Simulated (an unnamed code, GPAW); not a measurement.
# Which magnetic ion is it?

A crystal has the composition KMO2, where M is a 3d element. A calculation (PBEsol+U, spin-orbit coupling in second variation, the unnamed code) gives:

```
S                            : 3/2
g                            : ⊥ 1.9823, ∥ 1.9792
D, with anisotropic exchange : -0.693 cm⁻¹ (-20.8 GHz)
moment in its sphere         : 2.53 μB
```

**Question.** Which ion is it, and why?

The crystal is KCrO2, space group R-3m. The spin sits on Cr, with 6 O at 2.04 Å round it. With the usual charges of the other elements M must be +3. High-spin ions of that charge with S = 3/2 are d3 and d7, Cr and Ni; the sign of the g shift picks Cr³⁺ d³. Low-spin ions are left aside. The shift is negative: in a shell less than half full the orbital moment opposes the spin.

Cost of the run (unnamed code, SCF and magnetic anisotropy, PBEsol+U, spin-polarised, KCrO2, 4 atoms, k-mesh 7×7×7, cutoff 420 eV): 17 s of wall time on 4 threads of Arm Neoverse V2, shared host.

[Logs are printed without paths, hosts, clocks, repeated set-up lines and the standing remarks that a program may print on its own settings, such as how far it seeks lower states.]

[Hosts, paths, dates, database ids (printed as entryN), source tags and the programs' standing remarks are cut or masked in the printed files.]
